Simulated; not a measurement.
# Charge state −1 of As_Mg in MgF2 (P4_2/mnm)

Aim: the structure, spin and electronic states of As_Mg in MgF2 (P4_2/mnm) with charge −1. The model is a cell of 72 host atoms with 1 Mg taken out and 1 As put in.

Method: plane-wave PAW DFT, PBEsol; relaxation and single points of a defect supercell at fixed charge in a uniform background.

### 1. The starting structure

The cell holds 72 atoms: 23 Mg, 48 F and 1 As. Its edges and angles: a = 9.279 Å, b = 9.279 Å, c = 9.191 Å, α = 90.0°, β = 90.0°, γ = 90.0°. It derives from MgF2 (space group P4_2/mnm). Nearest the centre at fractional (0.500, 0.500, 0.667): As68 at 0.00 Å, F15 at 1.99 Å, F71 at 1.99 Å, F28 at 2.00 Å, F54 at 2.00 Å, F34 at 2.00 Å, F48 at 2.00 Å, Mg62 at 3.06 Å. The cell carries charge −1.

The host's dielectric constants go in as inputs: (2.03, 2.03, 2.06) for the electrons alone, (5.73, 5.73, 4.84) with the ions, from a response run on this crystal (DFPT, PBEsol) at that run's own cell.

The cell's shortest repeat is 9.2 Å.

### 2. Relaxation, PBEsol

Each atom starts 0.05 Å or so off its site in a random direction: a symmetric start keeps its symmetry, and would miss off-centre moves and Jahn–Teller distortions. Forces are taken at one point at (¼, ¼, ¼). The cell holds 1 electron more than the neutral one, with a uniform background that keeps it neutral on the whole.

Contents of qm1.relax/input.yaml:

```yaml
crystal:
  lattice:
    - [9.27873723, 0.0, 0.0]
    - [0.0, 9.27873723, 0.0]
    - [0.0, 0.0, 9.19092355]
  atoms:
    - { symbol: Mg, position: [0.25, 0.25, 0.16666667] }
    - { symbol: Mg, position: [0.0, 0.0, 0.0] }
    - { symbol: F, position: [0.34826869, 0.34826869, 0.0] }
    - { symbol: F, position: [0.40173131, 0.09826869, 0.16666667] }
    - { symbol: F, position: [0.15173131, 0.15173131, 0.0] }
    - { symbol: F, position: [0.09826869, 0.40173131, 0.16666667] }
    - { symbol: Mg, position: [0.25, 0.25, 0.5] }
    - { symbol: Mg, position: [0.0, 0.0, 0.33333333] }
    - { symbol: F, position: [0.34826869, 0.34826869, 0.33333333] }
    - { symbol: F, position: [0.40173131, 0.09826869, 0.5] }
    - { symbol: F, position: [0.15173131, 0.15173131, 0.33333333] }
    - { symbol: F, position: [0.09826869, 0.40173131, 0.5] }
    - { symbol: Mg, position: [0.25, 0.25, 0.83333333] }
    - { symbol: Mg, position: [0.0, 0.0, 0.66666667] }
    - { symbol: F, position: [0.34826869, 0.34826869, 0.66666667] }
    - { symbol: F, position: [0.40173131, 0.09826869, 0.83333333] }
    - { symbol: F, position: [0.15173131, 0.15173131, 0.66666667] }
    - { symbol: F, position: [0.09826869, 0.40173131, 0.83333333] }
    - { symbol: Mg, position: [0.25, 0.75, 0.16666667] }
    - { symbol: Mg, position: [0.0, 0.5, 0.0] }
    - { symbol: F, position: [0.34826869, 0.84826869, 0.0] }
    - { symbol: F, position: [0.40173131, 0.59826869, 0.16666667] }
    - { symbol: F, position: [0.15173131, 0.65173131, 0.0] }
    - { symbol: F, position: [0.09826869, 0.90173131, 0.16666667] }
    - { symbol: Mg, position: [0.25, 0.75, 0.5] }
    - { symbol: Mg, position: [0.0, 0.5, 0.33333333] }
    - { symbol: F, position: [0.34826869, 0.84826869, 0.33333333] }
    - { symbol: F, position: [0.40173131, 0.59826869, 0.5] }
    - { symbol: F, position: [0.15173131, 0.65173131, 0.33333333] }
    - { symbol: F, position: [0.09826869, 0.90173131, 0.5] }
    - { symbol: Mg, position: [0.25, 0.75, 0.83333333] }
    - { symbol: Mg, position: [0.0, 0.5, 0.66666667] }
    - { symbol: F, position: [0.34826869, 0.84826869, 0.66666667] }
    - { symbol: F, position: [0.40173131, 0.59826869, 0.83333333] }
    - { symbol: F, position: [0.15173131, 0.65173131, 0.66666667] }
    - { symbol: F, position: [0.09826869, 0.90173131, 0.83333333] }
    - { symbol: Mg, position: [0.75, 0.25, 0.16666667] }
    - { symbol: Mg, position: [0.5, 0.0, 0.0] }
    - { symbol: F, position: [0.84826869, 0.34826869, 0.0] }
    - { symbol: F, position: [0.90173131, 0.09826869, 0.16666667] }
    - { symbol: F, position: [0.65173131, 0.15173131, 0.0] }
    - { symbol: F, position: [0.59826869, 0.40173131, 0.16666667] }
    - { symbol: Mg, position: [0.75, 0.25, 0.5] }
    - { symbol: Mg, position: [0.5, 0.0, 0.33333333] }
    - { symbol: F, position: [0.84826869, 0.34826869, 0.33333333] }
    - { symbol: F, position: [0.90173131, 0.09826869, 0.5] }
    - { symbol: F, position: [0.65173131, 0.15173131, 0.33333333] }
    - { symbol: F, position: [0.59826869, 0.40173131, 0.5] }
    - { symbol: Mg, position: [0.75, 0.25, 0.83333333] }
    - { symbol: Mg, position: [0.5, 0.0, 0.66666667] }
    - { symbol: F, position: [0.84826869, 0.34826869, 0.66666667] }
    - { symbol: F, position: [0.90173131, 0.09826869, 0.83333333] }
    - { symbol: F, position: [0.65173131, 0.15173131, 0.66666667] }
    - { symbol: F, position: [0.59826869, 0.40173131, 0.83333333] }
    - { symbol: Mg, position: [0.75, 0.75, 0.16666667] }
    - { symbol: Mg, position: [0.5, 0.5, 0.0] }
    - { symbol: F, position: [0.84826869, 0.84826869, 0.0] }
    - { symbol: F, position: [0.90173131, 0.59826869, 0.16666667] }
    - { symbol: F, position: [0.65173131, 0.65173131, 0.0] }
    - { symbol: F, position: [0.59826869, 0.90173131, 0.16666667] }
    - { symbol: Mg, position: [0.75, 0.75, 0.5] }
    - { symbol: Mg, position: [0.5, 0.5, 0.33333333] }
    - { symbol: F, position: [0.84826869, 0.84826869, 0.33333333] }
    - { symbol: F, position: [0.90173131, 0.59826869, 0.5] }
    - { symbol: F, position: [0.65173131, 0.65173131, 0.33333333] }
    - { symbol: F, position: [0.59826869, 0.90173131, 0.5] }
    - { symbol: Mg, position: [0.75, 0.75, 0.83333333] }
    - { symbol: As, position: [0.5, 0.5, 0.66666667] }
    - { symbol: F, position: [0.84826869, 0.84826869, 0.66666667] }
    - { symbol: F, position: [0.90173131, 0.59826869, 0.83333333] }
    - { symbol: F, position: [0.65173131, 0.65173131, 0.66666667] }
    - { symbol: F, position: [0.59826869, 0.90173131, 0.83333333] }
  host:
    repeats: [2, 2, 3]
    atoms:
      - { symbol: Mg, position: [0.5, 0.5, 0.5] }
      - { symbol: Mg, position: [0.0, 0.0, 0.0] }
      - { symbol: F, position: [0.69653738, 0.69653738, 0.0] }
      - { symbol: F, position: [0.80346262, 0.19653738, 0.5] }
      - { symbol: F, position: [0.30346262, 0.30346262, 0.0] }
      - { symbol: F, position: [0.19653738, 0.80346262, 0.5] }
total_charge: -1
basis:
  ecutwfc: 420
  xc_grid: 2
hamiltonian:
  xc: pbesol
  pseudopotentials: { kind: paw, paw: { folder: soft_1 }, xc_functional: pbe }
kpoints:
  mp_grid: { grid: [1, 1, 1], shift: [0.25, 0.25, 0.25] }
scf:
  occupations: { method: fixed }
  max_iter: 60
output:
  forces: true
  charged_corrections:
    epsilon: [2.03, 2.03, 2.06]
    static_epsilon: [5.73, 5.73, 4.84]
    defect_position: [0.5, 0.5, 0.666667]
relax:
  f_tol: 0.02
  max_steps: 80
  random_displacement: { amplitude: 0.05, seed: 6219 }
checkpoint:
  write: "../qm1.relax.run"
  compress: false
  write_wavefunctions: true
  write_every: 100000
```

Launch:

```bash
dft run input.yaml --threads 4 --pin off --max-ram 15073MiB --backend cpu --events-out ev --progress --plain --runs-dir out
```

Numbers of over 12 decimals in the logs are rounded to 6 here.

Log:

```text
[... repeated set-up lines and file paths are left out, and long positions are rounded to six places ...]
Engine: dft, x86_64-unknown-linux-gnu
Pseudopotentials: kind: paw
Pseudopotential: Mg, paw, valence charge 10, recommended cutoff 420 eV (normal), soft_1/Mg.paw
Pseudopotential: F, paw, valence charge 7, recommended cutoff 420 eV (normal), soft_1/F.paw
Pseudopotential: As, paw, valence charge 15, recommended cutoff 420 eV (normal), soft_1/As.paw
Functional definition: PBEsol
  exchange = pbesol_x
  correlation = pbesol_c
Crystal: 72 atoms, lattice volume = 791.292 Å³
Basis set: ecut = 420 eV, 15483 PW (Γ), exchange–correlation on 128×128×128 points (8 copies of the dense FFT grid, shifted against one another)
Bands: 363, of which v1, the nominal top of the filled ones, is band 291 counted from 1 (290 counted from 0)
Symmetry: 1 space group operations
k-points: 1
Non-local potential: Mg, projectors of the file, l = 0: 3, l = 1: 2, l = 2: 1
Non-local potential: F, projectors of the file, l = 0: 2, l = 1: 2, l = 2: 1
Non-local potential: As, projectors of the file, l = 0: 2, l = 1: 2, l = 2: 3, l = 3: 1
PAW form: soft (Blöchl's): semilocal exchange-correlation on the pseudo side does not see the compensation charge
PAW frozen core: Mg, regenerated for the run's functional, and the local potential with it (the file was generated under x = pbe(κ = 0.804, μ = 0.219515), c = pbe(β = 0.066725))
PAW frozen core: F, regenerated for the run's functional, and the local potential with it (the file was generated under x = pbe(κ = 0.804, μ = 0.219515), c = pbe(β = 0.066725))
PAW frozen core: As, regenerated for the run's functional, and the local potential with it (the file was generated under x = pbe(κ = 0.804, μ = 0.219515), c = pbe(β = 0.066725))
PAW one-centre angular grid: Mg, 110 points (default); XC on 64 Gauss nodes
PAW one-centre angular grid: F, 110 points (default); XC on 64 Gauss nodes
PAW one-centre angular grid: As, 590 points (default); XC on 64 Gauss nodes
Initial density: superposition of atomic densities (chi_scale 0.1, normalization cell, long waves kept (reshape's long-wave potential 0.09 eV rms))
Initial wavefunctions: pseudopotential atomic-orbital guess
Functional: x = pbesol(κ = 0.804, μ = 0.123457), c = pbesol(β = 0.046)
SCF iter   1: F=—  HF=-87337.602284 eV  |F-HF|=—  |Δ(HF+E_count)|=         —  Δρ=1.18e-1  dr2=7.51e1  ethr=3.10e-3  ⟨swp⟩=5.0  Hψ=1219  notcnv=0  defer=70
preconditioner: auto → Resta (q_TF=auto, 2.592 Å⁻¹)  ε∞=3.7  [insulator: Δε(μ)=0.540 eV  Ē_g=13.678 eV  n_scr=250 (ndim 8)  ℏωp=22.6 eV  f_vac=0.005  ε∞_Penn≈3.7]
SCF iter   2: F=—  HF=-87315.236063 eV  |F-HF|=—  |Δ(HF+E_count)|=    2.24e1  Δρ=4.81e-2  dr2=1.61e1  ethr=3.10e-3  ⟨swp⟩=3.0  Hψ=664  notcnv=0  defer=70
SCF iter   3: F=—  HF=-87312.521730 eV  |F-HF|=—  |Δ(HF+E_count)|=    2.71e0  Δρ=2.12e-2  dr2=5.20e0  ethr=2.77e-3  ⟨swp⟩=3.0  Hψ=541  notcnv=0  defer=67
SCF iter   4: F=—  HF=-87312.088331 eV  |F-HF|=—  |Δ(HF+E_count)|=   4.33e-1  Δρ=2.01e-2  dr2=7.03e0  ethr=8.93e-4  ⟨swp⟩=3.0  Hψ=593  notcnv=0  defer=68
SCF iter   5: F=—  HF=-87311.309001 eV  |F-HF|=—  |Δ(HF+E_count)|=   7.79e-1  Δρ=7.20e-3  dr2=7.98e-1  ethr=8.93e-4  ⟨swp⟩=3.0  Hψ=592  notcnv=0  defer=70
SCF iter   6: F=—  HF=-87311.238053 eV  |F-HF|=—  |Δ(HF+E_count)|=   7.09e-2  Δρ=2.89e-3  dr2=6.96e-2  ethr=1.37e-4  ⟨swp⟩=2.0  Hψ=392  notcnv=0  defer=70
SCF iter   7: F=—  HF=-87311.235690 eV  |F-HF|=—  |Δ(HF+E_count)|=   2.36e-3  Δρ=1.28e-3  dr2=1.67e-2  ethr=1.20e-5  ⟨swp⟩=3.0  Hψ=495  notcnv=0  defer=70
SCF iter   8: F=—  HF=-87311.236526 eV  |F-HF|=—  |Δ(HF+E_count)|=   8.36e-4  Δρ=7.90e-4  dr2=7.57e-3  ethr=2.86e-6  ⟨swp⟩=3.0  Hψ=500  notcnv=0  defer=70
SCF iter   9: F=—  HF=-87311.238516 eV  |F-HF|=—  |Δ(HF+E_count)|=   1.99e-3  Δρ=9.58e-4  dr2=1.63e-2  ethr=1.30e-6  ⟨swp⟩=2.0  Hψ=564  notcnv=0  defer=70
SCF iter  10: F=—  HF=-87311.238929 eV  |F-HF|=—  |Δ(HF+E_count)|=   4.13e-4  Δρ=1.21e-3  dr2=3.17e-2  ethr=1.30e-6  ⟨swp⟩=2.0  Hψ=445  notcnv=0  defer=70
SCF iter  11: F=—  HF=-87311.238241 eV  |F-HF|=—  |Δ(HF+E_count)|=   6.88e-4  Δρ=1.83e-4  dr2=3.50e-4  ethr=1.30e-6  ⟨swp⟩=2.0  Hψ=298  notcnv=0  defer=70
SCF iter  12: F=—  HF=-87311.238240 eV  |F-HF|=—  |Δ(HF+E_count)|=   1.14e-6  Δρ=1.13e-4  dr2=2.32e-4  ethr=6.01e-8  ⟨swp⟩=2.0  Hψ=494  notcnv=0  defer=70
SCF iter  13: F=—  HF=-87311.238239 eV  |F-HF|=—  |Δ(HF+E_count)|=   1.06e-7  Δρ=7.43e-5  dr2=1.08e-4  ethr=3.98e-8  ⟨swp⟩=1.0  Hψ=297  notcnv=0  defer=70
SCF iter  14: F=-87311.238233 eV  HF=-87311.238239 eV  |F-HF|=6.32e-6  |Δ(HF+E_count)|=   5.65e-7  Δρ=2.00e-5  dr2=7.89e-6  ethr=1.72e-9  ⟨swp⟩=3.0  Hψ=1128  notcnv=0
SCF 1 converged in 14 iterations: F = -87311.238233 eV  dr2 = 7.89e-6
  greatest PAW one-centre occupation: 1.000 electrons in one spin orbital (limit 2), on the Mg atom at site 31 (counted from 0), in its partial waves of l = 0
relax step   1: F+E_penalty+E_count = -87311.23823253 eV  Δ(F+E_penalty+E_count) = +0.000e0 eV  max|allowed force component| = 2.520e0 eV/Å  Δτ_max = 0.0000 Å  (14 SCF iters, dr2 threshold 1.00e-5 eV, accepted)
[... the SCF cycles and remarks between the steps are left out from here to the last step ...]
relax step   2: F+E_penalty+E_count = -87312.70238935 eV  Δ(F+E_penalty+E_count) = -1.464e0 eV  max|allowed force component| = 2.364e0 eV/Å  Δτ_max = 0.1208 Å  (13 SCF iters, dr2 threshold 1.00e-4 eV, accepted)
relax step   3: F+E_penalty+E_count = -87314.27739360 eV  Δ(F+E_penalty+E_count) = -1.575e0 eV  max|allowed force component| = 1.816e0 eV/Å  Δτ_max = 0.1950 Å  (11 SCF iters, dr2 threshold 1.00e-4 eV, accepted)
relax step   4: F+E_penalty+E_count = -87315.18005768 eV  Δ(F+E_penalty+E_count) = -9.027e-1 eV  max|allowed force component| = 7.643e-1 eV/Å  Δτ_max = 0.1943 Å  (6 SCF iters, dr2 threshold 1.00e-4 eV, accepted)
relax step   5: F+E_penalty+E_count = -87315.59761296 eV  Δ(F+E_penalty+E_count) = -4.176e-1 eV  max|allowed force component| = 4.092e-1 eV/Å  Δτ_max = 0.2000 Å  (6 SCF iters, dr2 threshold 1.00e-4 eV, accepted)
relax step   6: F+E_penalty+E_count = -87315.80483513 eV  Δ(F+E_penalty+E_count) = -2.072e-1 eV  max|allowed force component| = 2.930e-1 eV/Å  Δτ_max = 0.1952 Å  (6 SCF iters, dr2 threshold 2.97e-5 eV, accepted)
relax step   7: F+E_penalty+E_count = -87315.84107183 eV  Δ(F+E_penalty+E_count) = -3.624e-2 eV  max|allowed force component| = 4.006e-1 eV/Å  Δτ_max = 0.2000 Å  (6 SCF iters, dr2 threshold 2.46e-5 eV, accepted)
relax step   8: F+E_penalty+E_count = -87315.92417102 eV  Δ(F+E_penalty+E_count) = -8.310e-2 eV  max|allowed force component| = 7.143e-2 eV/Å  Δτ_max = 0.1166 Å  (5 SCF iters, dr2 threshold 8.23e-5 eV, accepted)
relax step   9: F+E_penalty+E_count = -87315.91924761 eV  Δ(F+E_penalty+E_count) = +4.923e-3 eV  max|allowed force component| = 1.801e-1 eV/Å  Δτ_max = 0.1809 Å  (9 SCF iters, rejected (line search))
relax step  10: F+E_penalty+E_count = -87315.94118978 eV  Δ(F+E_penalty+E_count) = -1.702e-2 eV  max|allowed force component| = 2.678e-2 eV/Å  Δτ_max = 0.0905 Å  (8 SCF iters, accepted)
SCF iter   1: F=—  HF=-87315.943278 eV  |F-HF|=—  |Δ(HF+E_count)|=         —  Δρ=1.82e-3  dr2=9.56e-3  ethr=6.47e-5  ⟨swp⟩=4.0  Hψ=647  notcnv=0  defer=70
SCF iter   2: F=—  HF=-87315.942066 eV  |F-HF|=—  |Δ(HF+E_count)|=   1.21e-3  Δρ=8.93e-4  dr2=2.24e-3  ethr=1.64e-6  ⟨swp⟩=2.0  Hψ=601  notcnv=0  defer=70
SCF iter   3: F=—  HF=-87315.942083 eV  |F-HF|=—  |Δ(HF+E_count)|=   1.71e-5  Δρ=1.38e-4  dr2=7.93e-5  ethr=3.85e-7  ⟨swp⟩=2.0  Hψ=563  notcnv=0  defer=70
SCF iter   4: F=—  HF=-87315.943735 eV  |F-HF|=—  |Δ(HF+E_count)|=   1.65e-3  Δρ=8.08e-5  dr2=2.97e-5  ethr=1.36e-8  ⟨swp⟩=2.0  Hψ=507  notcnv=0  defer=66
SCF iter   5: F=—  HF=-87315.943730 eV  |F-HF|=—  |Δ(HF+E_count)|=   5.18e-6  Δρ=1.48e-5  dr2=1.25e-6  ethr=5.10e-9  ⟨swp⟩=2.0  Hψ=490  notcnv=0  defer=66
SCF iter   6: F=—  HF=-87315.943730 eV  |F-HF|=—  |Δ(HF+E_count)|=   5.48e-7  Δρ=1.01e-5  dr2=4.85e-7  ethr=2.15e-10  ⟨swp⟩=2.0  Hψ=496  notcnv=0  defer=66
SCF iter   7: F=-87315.943730 eV  HF=-87315.943730 eV  |F-HF|=1.17e-8  |Δ(HF+E_count)|=   6.39e-8  Δρ=2.11e-6  dr2=2.36e-8  ethr=1.72e-11  ⟨swp⟩=3.0  Hψ=1157  notcnv=0
SCF 11 converged in 7 iterations: F = -87315.943730 eV  dr2 = 2.36e-8
relax step  11: F+E_penalty+E_count = -87315.94373014 eV  Δ(F+E_penalty+E_count) = -2.540e-3 eV  max|allowed force component| = 1.922e-2 eV/Å  Δτ_max = 0.0614 Å  (7 SCF iters, accepted)
NSCF: frozen V_eff on 1 k-points
the band table was solved once a step of the walk had ended and its energy, with any forces and stress, was formed, with the checks that follow a solve (1494 applications of the Hamiltonian). They found nothing against the state; [...]
SCF converged after 7 iterations
Free energy (F): -87315.943730 eV
Harris-Foulkes:  -87315.943730 eV  (|F-HF|=1.17e-8)
Internal energy: -87315.943730 eV  (E = F + TS)
E sigma→0 (E₀):  -87315.943730 eV
Fermi energy:    7.595162 eV
--- Per-component energies (eV) ---
  E_band       = -9758.644306
  E_kinetic    = 11290.524049
  E_local      = -66512.657690  (includes V_loc(G=0)·N_el)
  E_nonlocal   = 8304.943993
  E_hartree    = 23676.283818
  E_xc         = -4359.840227
  E_vxc        = -5614.854392  (∫ρ·V_xc dr)
  E_paw        = -18154.954358  (= ΣΔE_a)
  E_vpaw       = -4579.199078  (= ΣTr[D̂ρ^β])
  E_aug_tail   = 0.029611  (compensation charges beyond the density's cutoff)
  E_ewald      = -41564.630437
  E_core_change = 4.357511  (= ΣΔE_core)
  E_smearing   = -0.000000  (= −TS)
  E_closure    = -0.000000  (closes the sum)
  E_deformation_potential = -12.937547  (in the stress; not in F)
  Σ components = -87315.943730   (vs F -87315.943730, Δ=0.00e0)
--- Forces (eV/Å), atoms counted from 1 ---
  atom   1  Mg     0.00701007    -0.00079637     0.00051200
  atom   2  Mg    -0.00022452     0.00518517    -0.00309377
  [... 12 atoms left out ...]
  atom  15  F     -0.00788313    -0.00325212     0.00087296
  [... 12 atoms left out ...]
  atom  28  F     -0.00124030    -0.00146369    -0.00200448
  [... 5 atoms left out ...]
  atom  34  F     -0.00340719    -0.00092774    -0.00747566
  atom  35  F     -0.00429334    -0.00264049     0.00270833
  [... 12 atoms left out ...]
  atom  48  F      0.00123847     0.00212213     0.00632287
  [... 5 atoms left out ...]
  atom  54  F      0.00008708     0.00533353     0.00137403
  [... 1 atom left out ...]
  atom  56  Mg     0.00129942     0.00078024    -0.00906472
  [... 5 atoms left out ...]
  atom  62  Mg     0.00683946    -0.00042402     0.00827266
  [... 5 atoms left out ...]
  atom  68  As    -0.00375473     0.00058555    -0.00172456
  [... 2 atoms left out ...]
  atom  71  F      0.00545947     0.00117872    -0.00069895
  [... 1 atom left out ...]
  max |Σ_I F_I| component: 8.41e-5 eV/Å
--- Charged-cell corrections in eV (Makov–Payne, q = -1.000 e, ε = [5.730, 5.730, 4.840]) ---
  F (periodic)     = -87315.943730  (uncorrected; the corrections below are reported, never added to it)
  E_corr1          = +0.406973  (monopole, q²α_M/2ε̄L, of the cell on which ε is isotropic)
  F Makov-Payne    = -87315.536757  (F + E_corr1; no measured alignment; for a localised charge, not one spread in a band: unchecked)
  no potential alignment in this run, which stands beside a crystal: run the host's input off dft write-host-input, and read the two finished runs by dft place-levels (neither reads a slab, a wire or a sheet, whose cell leaves a vacuum)
--- Band table (eV) ---
  k-point 0: bands = ["-68.2813", "-68.2788", "-68.2750", "-68.2743", [... 355 left out ...] "17.9252", "17.9344", "17.9938", "18.0356"]
--- Relaxed structure (11 steps of the walk, 10 accepted, 0 SCFs on fresh bases) ---
  F+E_penalty+E_count = -87315.94373014 eV   max|allowed force component| = 1.922e-2 eV/Å
  atoms:
    - { symbol: Mg, position: [0.251680, 0.250473, 0.169692] }
    - { symbol: Mg, position: [-0.000151, -0.003937, 0.001955] }
    [... 12 atoms left out ...]
    - { symbol: F, position: [0.333974, 0.342537, 0.673012] }
    [... 12 atoms left out ...]
    - { symbol: F, position: [0.394882, 0.601439, 0.484844] }
    [... 5 atoms left out ...]
    - { symbol: F, position: [0.334598, 0.592959, 0.913489] }
    - { symbol: F, position: [0.145094, 0.656914, 0.666589] }
    [... 12 atoms left out ...]
    - { symbol: F, position: [0.664939, 0.408004, 0.420127] }
    [... 5 atoms left out ...]
    - { symbol: F, position: [0.603960, 0.398416, 0.849173] }
    [... 1 atom left out ...]
    - { symbol: Mg, position: [0.491415, 0.501730, 0.001305] }
    [... 5 atoms left out ...]
    - { symbol: Mg, position: [0.507307, 0.498272, 0.332603] }
    [... 5 atoms left out ...]
    - { symbol: As, position: [0.499464, 0.499731, 0.666935] }
    [... 2 atoms left out ...]
    - { symbol: F, position: [0.664722, 0.657345, 0.660727] }
    [... 1 atom left out ...]
```

The job ended after 2 min (4 threads of Intel Xeon Platinum 8259CL at 2.50GHz (Skylake/Cascade Lake), shared host; peak memory 2 GiB).

The steps of the relaxation:

| step | energy less that of the first step (eV) | largest force component (eV/Å) |
| --- | --- | --- |
| 1 | 0.0000 | 2.5196 |
| 2 | -1.4642 | 2.3643 |
| 3 | -3.0392 | 1.8160 |
| 4 | -3.9418 | 0.7643 |
| 5 | -4.3594 | 0.4092 |
| 6 | -4.5666 | 0.2930 |
| 7 | -4.6028 | 0.4006 |
| 8 | -4.6859 | 0.0714 |
| 9 | -4.6810 | 0.1801 |
| 10 | -4.7030 | 0.0268 |
| 11 | -4.7055 | 0.0192 |

Relaxation step 9 was tried and not accepted.

The atoms that moved most (Å, from the sites as typed, ahead of the random displacement, the mean shift of all atoms taken out):

| atom | dx | dy | dz | length |
| --- | --- | --- | --- | --- |
| F48 | 0.625 | 0.058 | -0.736 | 0.967 |
| F34 | -0.617 | -0.050 | 0.734 | 0.960 |
| F45 | 0.373 | -0.278 | -0.101 | 0.476 |
| F23 | -0.370 | 0.276 | 0.099 | 0.472 |
| F65 | -0.065 | 0.155 | -0.027 | 0.170 |
| F3 | 0.062 | -0.152 | 0.026 | 0.166 |
| F6 | 0.119 | 0.101 | -0.046 | 0.163 |
| F58 | -0.118 | -0.100 | 0.046 | 0.161 |

The largest force component ends at 0.0192 eV/Å, within the tolerance of 0.02 eV/Å. The energy fell by 4.71 eV, counted from the randomly displaced start.

Neighbours of As68 at the end:

| atom | distance (Å) |
| --- | --- |
| F15 | 2.119 |
| F71 | 2.120 |
| F54 | 2.152 |
| F28 | 2.152 |
| F34 | 2.868 |
| F48 | 2.868 |
| Mg62 | 3.074 |
| Mg56 | 3.074 |

Among the bonds that opened: F34–As68 2.00 to 2.87 Å; F48–As68 2.00 to 2.87 Å.

[end of part 1 of 2]

[Logs are printed without paths, hosts, clocks, repeated set-up lines and the standing remarks that a program may print on its own settings, such as how far it seeks lower states.]

[Hosts, paths, dates, database ids (printed as entryN), source tags and the programs' standing remarks are cut or masked in the printed files.]

[A defect's name tells the site on which it was built; relaxed atoms can leave that site.]

[For some hosts the program warned that the k-mesh of the response run may be too coarse for force constants and the static dielectric constant; such warnings are not shown here.]
